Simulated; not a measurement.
# Bands by layer and vacuum level of monolayer WSeS, part 2 of 2

Aim: the bands that angle-resolved photoemission would see on monolayer WSeS, and the vacuum level. Spin–orbit coupling is left out of the bands unless a step names it.

DFT, LDA, plane-wave PAW, default files, scalar-relativistic.

So far, gap on the k-mesh (eV): step 2 (the crystal that the slab is cut from) 1.04.

## Step 4: Layer-resolved bands, DOS and potential (continued)

Peaks of A(k,E) at the labelled points: for each region the eleven nearest the zero at most, each over 6 % of that point's highest, and the highest may be left out; weight and spread sum the levels within three half widths or 0.3 eV, so near peaks share levels. Peaks of the spectral function, the first 40 of 112 rows:

| point | weight on | E (eV) | A (1/eV) | weight near the peak | rms spread of levels (eV) |
| --- | --- | --- | --- | --- | --- |
| K | total | -5.85 | 6.492 | 1 | 0 |
| K | total | -5.51 | 6.283 | 1 | 0 |
| K | total | -4.59 | 6.39 | 1 | 0 |
| K | total | -3.79 | 6.474 | 1 | 0 |
| K | total | -3.39 | 6.263 | 1 | 0 |
| K | total | -2.39 | 6.316 | 1 | 0 |
| K | total | 0.01 | 6.215 | 1 | 0 |
| K | total | 2.01 | 6.393 | 1 | 0 |
| K | total | 3.05 | 6.39 | 1 | 0 |
| K | total | 4.05 | 6.373 | 1 | 0 |
| K | top | -5.85 | 1.707 | 0.262 | 0 |
| K | top | -5.51 | 1.849 | 0.295 | 0 |
| K | top | -4.59 | 1.825 | 0.286 | 0 |
| K | top | -3.79 | 1.64 | 0.25 | 0 |
| K | top | -3.39 | 2.721 | 0.438 | 0 |
| K | top | -2.39 | 2.02 | 0.32 | 0 |
| K | top | 0.01 | 0.554 | 0.089 | 0 |
| K | top | 2.01 | 0.333 | 0.051 | 0 |
| K | top | 3.05 | 1.73 | 0.272 | 0 |
| K | top | 4.05 | 0.804 | 0.126 | 0 |
| K | middle | -5.85 | 1.649 | 0.257 | 0 |
| K | middle | -5.51 | 0.792 | 0.122 | 0 |
| K | middle | -4.59 | 1.54 | 0.241 | 0 |
| K | middle | -3.79 | 2.643 | 0.415 | 0 |
| K | middle | -3.39 | 0.387 | 0.055 | 0 |
| K | middle | -2.39 | 1.684 | 0.267 | 0 |
| K | middle | 0.01 | 4.404 | 0.709 | 0 |
| K | middle | 2.01 | 4.784 | 0.75 | 0 |
| K | middle | 3.05 | 2.636 | 0.411 | 0 |
| K | middle | 4.05 | 3.874 | 0.609 | 0 |
| K | bottom | -5.85 | 1.574 | 0.24 | 0 |
| K | bottom | -5.51 | 2.122 | 0.34 | 0 |
| K | bottom | -4.59 | 1.829 | 0.286 | 0 |
| K | bottom | -3.79 | 1.62 | 0.248 | 0 |
| K | bottom | -3.39 | 2.262 | 0.364 | 0 |
| K | bottom | -2.39 | 1.65 | 0.261 | 0 |
| K | bottom | 0.01 | 0.86 | 0.138 | 0 |
| K | bottom | 2.01 | 0.202 | 0.031 | 0 |
| K | bottom | 3.05 | 1.543 | 0.242 | 0 |
| K | bottom | 4.05 | 1.012 | 0.159 | 0 |

The DOS has structure finer than the step of the table below, so its rows give means over 1 eV, whole bins alone (the curve runs from -16.9 to 6.01 eV). Peaks (eV: height): total -4.3: 4.92, -3.5: 4.14, -1.7: 4.21, 3.0: 4.51; W 5d -0.6: 1.73, 2.3: 1.73, 2.8: 2.73, 3.3: 2.64; S 3p -5.6: 0.978, -4.3: 1.55, -3.5: 1.57, -1.7: 1.22; Se 4p -4.3: 1.24, -3.5: 1.24, -1.7: 1.62, -1.3: 0.926; S 3s -12.5: 1.90.

* holds the states left over by the projection beside any projected weight of its own. DOS against E, zero at the valence-band maximum; means over each step; 7 of 8 lines; values in states/eV/cell:

| E (eV) | total | W 5d | S 3p | Se 4p | S 3s | Se 4s | W 6s |
| --- | --- | --- | --- | --- | --- | --- | --- |
| -16 | 0 | 0 | 0 | 0 | 0 | 0 | 0 |
| -15 | 0.265 | 0.00197 | 0.00341 | 0.00618 | 0.0394 | 0.127 | 0.0860 |
| -14 | 0.578 | 0.0171 | 0.00931 | 0.0258 | 0.0961 | 0.312 | 0.112 |
| -13 | 2.42 | 0.260 | 0.0386 | 0.0441 | 0.895 | 1.07 | 0.0894 |
| -12 | 0.733 | 0.128 | 0.0111 | 0.00206 | 0.488 | 0.0906 | 0.00776 |
| -11 | 0 | 0 | 0 | 0 | 0 | 0 | 0 |
| -10 | 0 | 0 | 0 | 0 | 0 | 0 | 0 |
| -9 | 0 | 0 | 0 | 0 | 0 | 0 | 0 |
| -8 | 0 | 0 | 0 | 0 | 0 | 0 | 0 |
| -7 | 0.165 | 0.0301 | 0.0448 | 0.0617 | 0.00463 | 0.00323 | 0.0176 |
| -6 | 1.88 | 0.529 | 0.546 | 0.577 | 0.0396 | 0.0331 | 0.127 |
| -5 | 1.53 | 0.411 | 0.477 | 0.498 | 0.0274 | 0.0429 | 0.0419 |
| -4 | 2.52 | 0.722 | 0.838 | 0.691 | 0.0861 | 0.0655 | 0.0702 |
| -3 | 2.30 | 0.835 | 0.790 | 0.589 | 0.0189 | 0.0122 | 0.0110 |
| -2 | 2.71 | 0.704 | 0.843 | 1.01 | 0.0440 | 0.0405 | 0.0125 |
| -1 | 2.19 | 0.986 | 0.509 | 0.598 | 0.0139 | 0.0114 | 0.0195 |
| 0 | 0.698 | 0.434 | 0.145 | 0.0858 | 0.00312 | 0.00292 | 0.00808 |
| 1 | 1.0e-4 | 5.2e-5 | 1.5e-5 | 2.7e-5 | 0 | 1.9e-6 | 8.7e-7 |
| 2 | 1.43 | 0.813 | 0.166 | 0.327 | 0.00223 | 0.0213 | 0.0244 |
| 3 | 3.52 | 2.13 | 0.579 | 0.507 | 0.0489 | 0.0268 | 0.0521 |
| 4 | 1.66 | 0.825 | 0.315 | 0.311 | 0.0313 | 0.0233 | 0.0163 |
| 5 | 1.79 | 0.632 | 0.294 | 0.293 | 0.0422 | 0.0304 | 0.119 |

This run's widths, added to any smearing of the DOS itself: Gaussian 0.6 eV, Lorentzian 0.2 eV plus 0.05 an eV of depth. Table of intensity by binding energy, zero at the valence-band maximum; values in % of the maximum within 13 eV:

| binding energy (eV) | 60 eV | 100 eV | 1486.7 eV | 5950 eV |
| --- | --- | --- | --- | --- |
| -1.0 | 3.36 | 3.13 | 3.53 | 2.89 |
| -0.5 | 7.96 | 6.64 | 8.10 | 6.65 |
| 0.0 | 38.3 | 29.3 | 37.7 | 31.1 |
| 0.5 | 95.1 | 76.7 | 94.0 | 76.8 |
| 1.0 | 87.0 | 77.2 | 91.6 | 73.4 |
| 1.5 | 82.5 | 85.2 | 93.9 | 73.4 |
| 2.0 | 84.0 | 96.9 | 94.5 | 72.8 |
| 2.5 | 80.1 | 88.2 | 83.7 | 64.8 |
| 3.0 | 83.1 | 88.4 | 83.5 | 64.8 |
| 3.5 | 88.1 | 99.2 | 89.6 | 69.4 |
| 4.0 | 77.0 | 88.3 | 81.6 | 65.2 |
| 4.5 | 72.7 | 84.7 | 79.0 | 64.3 |
| 5.0 | 54.4 | 62.4 | 59.7 | 47.9 |
| 5.5 | 64.9 | 72.5 | 70.0 | 56.0 |
| 6.0 | 51.6 | 58.2 | 57.5 | 46.9 |
| 6.5 | 26.9 | 31.6 | 31.4 | 25.9 |
| 7.0 | 10.8 | 12.8 | 12.7 | 10.7 |
| 7.5 | 4.99 | 5.95 | 5.96 | 5.17 |
| 8.0 | 3.29 | 4.00 | 4.08 | 3.71 |
| 8.5 | 2.63 | 3.30 | 3.43 | 3.28 |
| 9.0 | 2.39 | 3.10 | 3.31 | 3.31 |
| 9.5 | 2.43 | 3.28 | 3.56 | 3.71 |
| 10.0 | 2.78 | 3.88 | 4.27 | 4.60 |
| 10.5 | 3.62 | 5.21 | 5.77 | 6.34 |
| 11.0 | 5.60 | 8.22 | 9.07 | 10.0 |
| 11.5 | 11.1 | 16.5 | 17.9 | 19.6 |
| 12.0 | 27.1 | 40.1 | 43.2 | 47.1 |
| 12.5 | 46.8 | 70.1 | 79.1 | 89.7 |
| 13.0 | 43.1 | 66.9 | 80.1 | 96.1 |
| 13.5 | 26.5 | 43.2 | 54.2 | 67.9 |
| 14.0 | 14.6 | 24.7 | 32.8 | 43.0 |
| 14.5 | 8.91 | 15.6 | 21.5 | 29.2 |
| 15.0 | 5.60 | 9.89 | 13.7 | 18.9 |
| 15.5 | 3.29 | 5.66 | 7.66 | 10.3 |
| 16.0 | 2.06 | 3.40 | 4.44 | 5.78 |
| 16.5 | 1.45 | 2.33 | 2.96 | 3.75 |

Maxima picked by a test of local sharpness, so broad peaks and shoulders can be missing; peaks within 0.45 eV of a curve's cut are left out. Valence peaks, by row:

| photon energy (eV) | binding energy (eV) | height (% of the maximum within 13 eV) | main shell | its share (%) |
| --- | --- | --- | --- | --- |
| 60 | 12.66 | 48.65 | S 3s | 55.28 |
| 60 | 5.562 | 65.39 | W 5d | 63.1 |
| 60 | 4.262 | 78.95 | W 5d | 60.45 |
| 60 | 3.362 | 89.91 | W 5d | 63.55 |
| 60 | 1.762 | 86.3 | W 5d | 63.41 |
| 60 | 0.6618 | 100 | W 5d | 79.48 |
| 100 | 12.71 | 73.53 | S 3s | 68.12 |
| 100 | 5.562 | 72.87 | S 3p | 61.96 |
| 100 | 4.262 | 91.21 | S 3p | 61.34 |
| 100 | 3.412 | 100 | S 3p | 64.49 |
| 100 | 1.912 | 97.51 | S 3p | 62.59 |
| 100 | 0.7118 | 83 | S 3p | 49.08 |
| 1487 | 12.76 | 85.41 | S 3s | 43.05 |
| 1487 | 5.562 | 70.52 | W 5d | 56.61 |
| 1487 | 4.262 | 84.78 | W 5d | 54.48 |
| 1487 | 3.412 | 90.7 | W 5d | 60.42 |
| 1487 | 1.762 | 98.26 | W 5d | 53.89 |
| 1487 | 0.6618 | 100 | W 5d | 76.9 |
| 5950 | 12.81 | 100 | Se 4s | 53.78 |
| 5950 | 5.562 | 56.57 | W 5d | 61.05 |
| 5950 | 4.262 | 68.74 | W 5d | 58.12 |
| 5950 | 3.412 | 70.14 | W 5d | 67.58 |
| 5950 | 1.762 | 76.03 | W 5d | 60.25 |
| 5950 | 0.6618 | 81.22 | W 5d | 81.9 |

From the valence-band maximum. Table of planar mean, electrostatic potential by z:

| z (Å) | planar mean, electrostatic potential (eV) |
| --- | --- |
| 0.0 | 5.65 |
| 0.5 | 5.45 |
| 1.0 | 5.29 |
| 1.5 | 5.29 |
| 2.0 | 5.29 |
| 2.5 | 5.29 |
| 3.0 | 5.29 |
| 3.5 | 5.29 |
| 4.0 | 5.29 |
| 4.5 | 5.28 |
| 5.0 | 5.26 |
| 5.5 | 5.14 |
| 6.0 | 4.62 |
| 6.5 | 2.11 |
| 7.0 | -4.02 |
| 7.5 | -5.54 |
| 8.0 | -5.97 |
| 8.5 | -8.10 |
| 9.0 | -16.5 |
| 9.5 | -15.2 |
| 10.0 | -7.53 |
| 10.5 | -8.23 |
| 11.0 | -6.59 |
| 11.5 | 1.20 |
| 12.0 | 5.01 |
| 12.5 | 5.80 |
| 13.0 | 5.96 |
| 13.5 | 5.99 |
| 14.0 | 6.00 |
| 14.5 | 6.00 |
| 15.0 | 6.00 |
| 15.5 | 6.00 |
| 16.0 | 6.00 |
| 16.5 | 6.00 |
| 17.0 | 6.00 |
| 17.5 | 5.93 |
| 18.0 | 5.73 |

The intensity has structure finer than the step of the table below, so its rows give means over 1 eV, whole bins alone (the curve runs from -16.9 to 1.41 eV). Peaks (eV: height): S K-beta -3.5: 99.7; S K-beta, E along x -3.4: 106; S K-beta, E along y -3.4: 106; S K-beta, E along z -4.3: 112, -2.0: 125; S L2,3 -12.6: 99.7, -4.3: 14.0.

Shapes are the site's partial DOS without matrix elements, which overweights lines from ligand s bands. Table of intensity by emission energy less the core level's binding energy, zero at the valence-band maximum; means over each step; 7 of 11 lines; values in % of the unpolarised maximum:

| emission energy less the core level's binding energy (eV) | S K-beta | S K-beta, E along x | S K-beta, E along y | S K-beta, E along z | S L2,3 | W L-beta5 | Se K-beta valence |
| --- | --- | --- | --- | --- | --- | --- | --- |
| -16 | 0.686 | 0.627 | 0.627 | 0.805 | 2.64 | 10.1 | 2.90 |
| -15 | 1.17 | 0.997 | 0.997 | 1.51 | 7.99 | 13.0 | 3.98 |
| -14 | 2.07 | 1.87 | 1.87 | 2.46 | 22.9 | 16.5 | 5.29 |
| -13 | 3.42 | 3.22 | 3.22 | 3.82 | 76.3 | 19.6 | 6.12 |
| -12 | 2.62 | 2.34 | 2.34 | 3.18 | 50.9 | 21.3 | 6.28 |
| -11 | 1.82 | 1.78 | 1.78 | 1.91 | 7.78 | 22.2 | 6.95 |
| -10 | 2.14 | 2.18 | 2.18 | 2.05 | 2.84 | 24.3 | 8.88 |
| -9 | 3.15 | 3.29 | 3.29 | 2.86 | 1.53 | 29.1 | 12.8 |
| -8 | 5.82 | 6.25 | 6.25 | 4.95 | 1.05 | 37.6 | 20.9 |
| -7 | 17.6 | 19.6 | 19.6 | 13.5 | 1.59 | 50.3 | 37.8 |
| -6 | 53.6 | 60.1 | 60.1 | 40.6 | 4.37 | 65.9 | 61.7 |
| -5 | 68.6 | 72.1 | 72.1 | 61.5 | 4.77 | 80.7 | 78.8 |
| -4 | 88.8 | 82.8 | 82.8 | 101 | 8.75 | 92.3 | 89.3 |
| -3 | 90.8 | 95.1 | 95.1 | 82.4 | 3.07 | 98.8 | 95.5 |
| -2 | 89.4 | 77.3 | 77.3 | 114 | 5.03 | 98.9 | 98.5 |
| -1 | 64.6 | 54.3 | 54.3 | 85.1 | 2.00 | 90.9 | 78.9 |
| 0 | 27.7 | 21.2 | 21.2 | 40.8 | 0.654 | 74.3 | 45.8 |

The spectra weight each projected shell by its atomic cross section (Dirac–Hartree–Slater) and angular factor, for unpolarised light with the analyser at 60° from the beam. Broadening, on top of any smearing of the DOS itself: a Gaussian of 0.6 eV and a Lorentzian of 0.2 eV plus 0.05 times the binding energy (full widths), Fermi edge at 77 K. Each atom is damped by exp[−depth/(λ cos θ)], θ = 0° from the normal, λ from the universal curve. Curves are cut 10 eV under the photon energy, above any shell that the free atom's threshold puts out of reach, or at the lower edge of the window: 16.9 eV at 60 eV, 16.9 eV at 100 eV, 16.9 eV at 1486.7 eV and 16.9 eV at 5950 eV. A star in tables and legends marks shells that hold the states left over by the projection (1.2 % of the filled ones), a stand-in for orbitals that the files don't project on. Dipole terms alone, which is rough above 3 keV; no background, satellites or final-state effects.

How the area divides among the shells (%):

| shell | 60 eV | 100 eV | 1486.7 eV | 5950 eV |
| --- | --- | --- | --- | --- |
| S 3s | 10.9 | 17.9 | 12.6 | 12.1 |
| S 3p | 23.6 | 46.5 | 7.6 | 2.0 |
| W 6s | 0.2 | 0.4 | 1.0 | 2.6 |
| W 5d | 60.2 | 24.6 | 48.5 | 46.4 |
| Se 4s | 2.5 | 5.6 | 12.3 | 22.4 |
| Se 4p | 2.6 | 4.9 | 17.8 | 14.1 |

Cross sections used, in Mb an electron:

| shell | 60 eV | 100 eV | 1486.7 eV | 5950 eV |
| --- | --- | --- | --- | --- |
| S 3s | 0.19 | 0.12 | 9.8e-4 | 3.4e-5 |
| S 3p | 0.18 | 0.13 | 2.5e-4 | 2.5e-6 |
| W 6s | 0.014 | 0.0091 | 2.4e-4 | 2.2e-5 |
| W 5d | 0.55 | 0.074 | 0.0015 | 4.8e-5 |
| Se 4s | 0.091 | 0.065 | 0.0011 | 6.6e-5 |
| Se 4p | 0.044 | 0.027 | 6.9e-4 | 1.9e-5 |

Regions along c: top from 10.3 to 14.7 Å, middle from 8.3 to 9.9 Å, bottom from 3.5 to 7.9 Å.

States with weight above 0.08 nearest the zero at K of the zone, within the window kept, -6.7 to 5.0 eV (levels that the program groups as degenerate share a row):

| E (eV) | weight, total | weight, top | weight, middle | weight, bottom |
| --- | --- | --- | --- | --- |
| -5.86 | 1.00 | 0.26 | 0.26 | 0.24 |
| -5.50 | 1.00 | 0.29 | 0.12 | 0.34 |
| -4.60 | 1.00 | 0.29 | 0.24 | 0.29 |
| -3.79 | 1.00 | 0.25 | 0.41 | 0.25 |
| -3.38 | 1.00 | 0.44 | 0.06 | 0.36 |
| -2.40 | 1.00 | 0.32 | 0.27 | 0.26 |
| 0.00 | 1.00 | 0.09 | 0.71 | 0.14 |
| 2.01 | 1.00 | 0.05 | 0.75 | 0.03 |
| 3.05 | 1.00 | 0.27 | 0.41 | 0.24 |
| 4.05 | 1.00 | 0.13 | 0.61 | 0.16 |

States with weight above 0.08 nearest the zero at Γ of the zone, within the window kept, -6.7 to 5.0 eV (levels that the program groups as degenerate share a row):

| E (eV) | weight, total | weight, top | weight, middle | weight, bottom |
| --- | --- | --- | --- | --- |
| -6.51 | 1.00 | 0.25 | 0.48 | 0.20 |
| -2.66 | 2.00 | 0.43 | 1.18 | 0.07 |
| -2.42 | 1.00 | 0.23 | 0.15 | 0.40 |
| -1.15 | 2.00 | 0.28 | 0.88 | 0.39 |
| -0.27 | 1.00 | 0.32 | 0.36 | 0.11 |
| 3.19 | 2.00 | 0.89 | 0.69 | 0.16 |
| 3.48 | 2.00 | 0.24 | 0.52 | 1.05 |
| 4.64 | 1.00 | 0.06 | 0.08 | 0.62 |

States with weight above 0.08 nearest the zero at M of the zone, within the window kept, -6.7 to 5.0 eV (levels that the program groups as degenerate share a row):

| E (eV) | weight, total | weight, top | weight, middle | weight, bottom |
| --- | --- | --- | --- | --- |
| -5.42 | 1.00 | 0.32 | 0.14 | 0.36 |
| -4.39 | 1.00 | 0.32 | 0.44 | 0.14 |
| -3.24 | 1.00 | 0.30 | 0.33 | 0.13 |
| -2.23 | 1.00 | 0.26 | 0.23 | 0.36 |
| -0.93 | 1.00 | 0.24 | 0.48 | 0.10 |
| -0.80 | 1.00 | 0.28 | 0.14 | 0.40 |
| 2.99 | 1.00 | 0.03 | 0.89 | 0.03 |
| 3.17 | 1.00 | 0.11 | 0.53 | 0.21 |
| 4.02 | 1.00 | 0.17 | 0.43 | 0.21 |
| 4.88 | 1.00 | 0.26 | 0.40 | 0.27 |

The largest force component on a free atom is 0.114 eV/Å. The relaxation held a dispersion term that this run leaves out, so the two needn't agree; the term doesn't enter the levels.

## Step 5: A slab without images along the normal

Cutting the Coulomb interaction along the normal removes the images by another route.

input.yaml reads:

```yaml
crystal:
  lattice:
    - [3.1561284525, 0.0, 0.0]
    - [-1.5780642263, 2.7332874175, 0.0]
    - [0.0, 0.0, 18.2235596808]
  atoms:
    - { symbol: S, position: [0.6666666667, 0.3333333333, 0.5888551325] }
    - { symbol: W, position: [0.3333333333, 0.6666666667, 0.504670154] }
    - { symbol: Se, position: [0.6666666667, 0.3333333333, 0.4111759555] }
  periodic: [true, true, false]
kpoints:
  mp_grid: { grid: [12, 12, 1] }
scf:
  occupations: { method: fermi_dirac, width: 0.02 }
  n_extra_bands: 8
hamiltonian:
  xc: lda
  pseudopotentials: { kind: paw }
output:
  forces: true
  write_potential: true
  volumetric_format: []
  dos:
    projected: true
    de: 0.05
    e_range: [-30, 12]
    method: { smearing: { sigma: 0.12, scheme: gaussian } }
```

Launch:

```console
$ dft run input.yaml --threads 2 --pin off --max-ram 4096MiB --backend cpu --events-out ev --progress --plain --runs-dir out
```

Wall time 9.2 s (2 threads of Arm Neoverse V2, shared host); peak memory 0.48 GiB; 18 s of CPU time.

This step gave:

```
Fermi energy                     : -4.758 eV
ionisation potential, lower face : 5.290 eV
```

From the valence-band maximum. The planar mean, electrostatic potential by z:

| z (Å) | planar mean, electrostatic potential (eV) |
| --- | --- |
| 0 | 5.29 |
| 1 | 5.29 |
| 2 | 5.29 |
| 3 | 5.29 |
| 4 | 5.29 |
| 5 | 5.26 |
| 6 | 4.62 |
| 7 | -4.01 |
| 8 | -5.97 |
| 9 | -16.5 |
| 10 | -7.51 |
| 11 | -6.60 |
| 12 | 5.01 |
| 13 | 5.96 |
| 14 | 6.00 |
| 15 | 6.00 |
| 16 | 6.00 |
| 17 | 6.00 |
| 18 | 6.00 |
| 19 | 6.00 |
| 20 | 6.00 |
| 21 | 6.00 |
| 22 | 6.00 |
| 23 | 6.00 |
| 24 | 5.83 |
| 25 | 5.30 |
| 26 | 5.29 |
| 27 | 5.29 |
| 28 | 5.29 |
| 29 | 5.29 |
| 30 | 5.29 |

Side by side:

| quantity | this run | base run | difference |
| --- | --- | --- | --- |
| upper vacuum level less the lowest empty level (Kohn–Sham affinity) (eV) | 4.204 | 4.2041 | -1.0e-4 |
| gap on the k-mesh (eV) | 1.7983 | 1.7983 | 2.6e-5 |

The ionisation potential, upper vacuum level less the lowest empty level (Kohn–Sham affinity) and gap on the k-mesh move by 0.00 eV at most against the base run, so this change doesn't matter for them.

## Step 6: Maps in the surface zone

Analysers record intensity over the zone at fixed energy, so the same weights are taken on a square grid of wave vectors.

Changes to input.yaml since step 5:

```diff
@@ -9,3 +9,2 @@
     - { symbol: Se, position: [0.6666666667, 0.3333333333, 0.4111759555] }
-  periodic: [true, true, false]
 kpoints:
@@ -22,6 +21,21 @@
   volumetric_format: []
-  dos:
-    projected: true
-    de: 0.05
-    e_range: [-30, 12]
-    method: { smearing: { sigma: 0.12, scheme: gaussian } }
+  eigenstates:
+    kpoints:
+      - [0.3042959, -0.2546454, 0.0]
+      - [0.3738663, -0.2894306, 0.0]
+      - [0.4434367, -0.3242158, 0.0]
+      - [-0.4869929, -0.359001, 0.0]
+      - [-0.4174225, -0.3937862, 0.0]
+      - [-0.3478521, -0.4285714, 0.0]
+      # [... 113 more points ...]
+      - [-0.0695704, 0.0347852, 0.0]
+      - [0.0, 0.0, 0.0]
+    e_range: [-3.0, 1.5]
+    unfold:
+      supercell_matrix: [[1, 0, 0], [0, 1, 0], [0, 0, 1]]
+      layers:
+        axis: 3
+        edges: [0.192059, 0.434842, 0.458128, 0.541872, 0.565158, 0.807941]
+efield:
+  axis: 3
+  dipole_correction: true
```

Elapsed: 26 s, on 2 threads; peak memory 0.54 GiB.

This step gave:

```
Fermi energy                     : 1.479 eV
ionisation potential, lower face : 5.289 eV
```

A(k, E = -0.30 eV), top over kx and ky. Zero: valence-band maximum; centre [0, 0, 0]; axes [1, 0, 0], [0, 1, 0].

Values in eV⁻¹, 12 rows by 16 columns, each cell a mean:
```
0.057 0.063 0.126 0.234 0.164 0.169 0.136 0.075 0.075 0.136 0.169 0.164 0.234 0.126 0.063 0.057
0.077 0.065 0.109 0.168 0.097 0.201 0.202 0.100 0.100 0.202 0.201 0.097 0.168 0.109 0.065 0.077
0.040 0.058 0.135 0.243 0.158 0.108 0.080 0.051 0.051 0.080 0.108 0.158 0.243 0.135 0.058 0.040
0.053 0.068 0.090 0.100 0.070 0.066 0.076 0.054 0.054 0.076 0.066 0.070 0.100 0.090 0.068 0.053
0.145 0.224 0.148 0.054 0.036 0.065 0.272 0.454 0.454 0.272 0.065 0.036 0.054 0.148 0.224 0.145
0.110 0.184 0.140 0.065 0.072 0.188 0.625 0.713 0.713 0.625 0.188 0.072 0.065 0.140 0.184 0.110
0.110 0.184 0.140 0.065 0.072 0.188 0.625 0.713 0.713 0.625 0.188 0.072 0.065 0.140 0.184 0.110
0.145 0.224 0.148 0.054 0.036 0.065 0.272 0.454 0.454 0.272 0.065 0.036 0.054 0.148 0.224 0.145
0.053 0.068 0.090 0.100 0.070 0.066 0.076 0.054 0.054 0.076 0.066 0.070 0.100 0.090 0.068 0.053
0.040 0.058 0.135 0.243 0.158 0.108 0.080 0.051 0.051 0.080 0.108 0.158 0.243 0.135 0.058 0.040
0.077 0.065 0.109 0.168 0.097 0.201 0.202 0.100 0.100 0.202 0.201 0.097 0.168 0.109 0.065 0.077
0.057 0.063 0.126 0.234 0.164 0.169 0.136 0.075 0.075 0.136 0.169 0.164 0.234 0.126 0.063 0.057
```
Columns: kx (Å⁻¹) from -1.39 to 1.39; rows upwards: ky (Å⁻¹) from -1.39 to 1.39.

A(k, E = -0.80 eV), top over kx and ky. Zero: valence-band maximum; centre [0, 0, 0]; axes [1, 0, 0], [0, 1, 0].

Ten even steps from '0' (0.007 eV⁻¹) to '9' (0.863 eV⁻¹):
```
352000001444100000253
642000000181000000246
542000000191000000245
652000001262100000256
143000012525210000341
336211234414432112633
334955555777555559433
100261273222372162001
000143361111163341000
000135721111127531000
000134411111114431000
000135721111127531000
000143361111163341000
100261273222372162001
334955555777555559433
336211234414432112633
143000012525210000341
652000001262100000256
542000000191000000245
642000000181000000246
352000001444100000253
```
Columns: kx (Å⁻¹) from -1.39 to 1.39; rows upwards: ky (Å⁻¹) from -1.39 to 1.39.

Levels are drawn here with a half width of 0.15 eV, so heights of A(k,E) don't compare between steps with other widths.

In the map at -0.30 eV the intensity peaks 0.28 Å⁻¹ from the map's centre (the map runs past the first zone), and 18 % of the points pass 30 % of that peak; the grid step of 0.14 Å⁻¹ is coarse against sharp contours.

## Step 7: Outcome

| Item | Value |
| --- | --- |
| ionisation potential | 6.00 eV (upper face; lower face 5.29 eV) |
| electron affinity (Kohn–Sham) | 4.20 eV (slab's lowest empty level against the upper vacuum) |

In words: The valence top of monolayer WSeS lies 6.00 eV (upper face; lower face 5.29 eV) below the vacuum and the lowest empty level 4.20 eV below the vacuum of the upper face. The gap on the path is indirect, from K to a point between K and Γ. The scalar-relativistic gap is 0.75 eV wider than in the crystal as given, the usual direction, since the bands that disperse along the stacking narrow in few sheets; relaxation of the sheet may add to it. At 1486.7 eV the valence spectrum has its highest listed peaks within 13 eV at 0.7 eV (W 5d), 1.8 eV (W 5d), 3.4 eV (W 5d), 4.3 eV (W 5d) and 12.8 eV (mixed, S 3s leading). The shell named is the one with most of the intensity, cross sections included, not always the one with most states there. In the main run, from 1486.7 eV towards hard X-rays the Se 4s share grows by 10 points, as its cross section falls more slowly with photon energy than those of the shells it gains on. With Coulomb interaction cut along the normal, the ionisation potential stays within 0.02 eV. The structure comes from a computed Materials Project entry, not from a measurement. Spin–orbit coupling is left out, which matters for the heavy atoms here. The affinity uses the Kohn–Sham gap, which is too small, so the true affinity is lower and the true ionisation potential usually higher.

[Logs are printed without paths, hosts, clocks, repeated set-up lines and the standing remarks that a program may print on its own settings, such as how far it seeks lower states.]

[Hosts, paths, dates, database ids (printed as entryN), source tags and the programs' standing remarks are cut or masked in the printed files.]

[Maps of the electrostatic potential energy from the program leave out the sawtooth potential of an applied field or a dipole correction, so their vacuum need not be flat; work functions include it.]
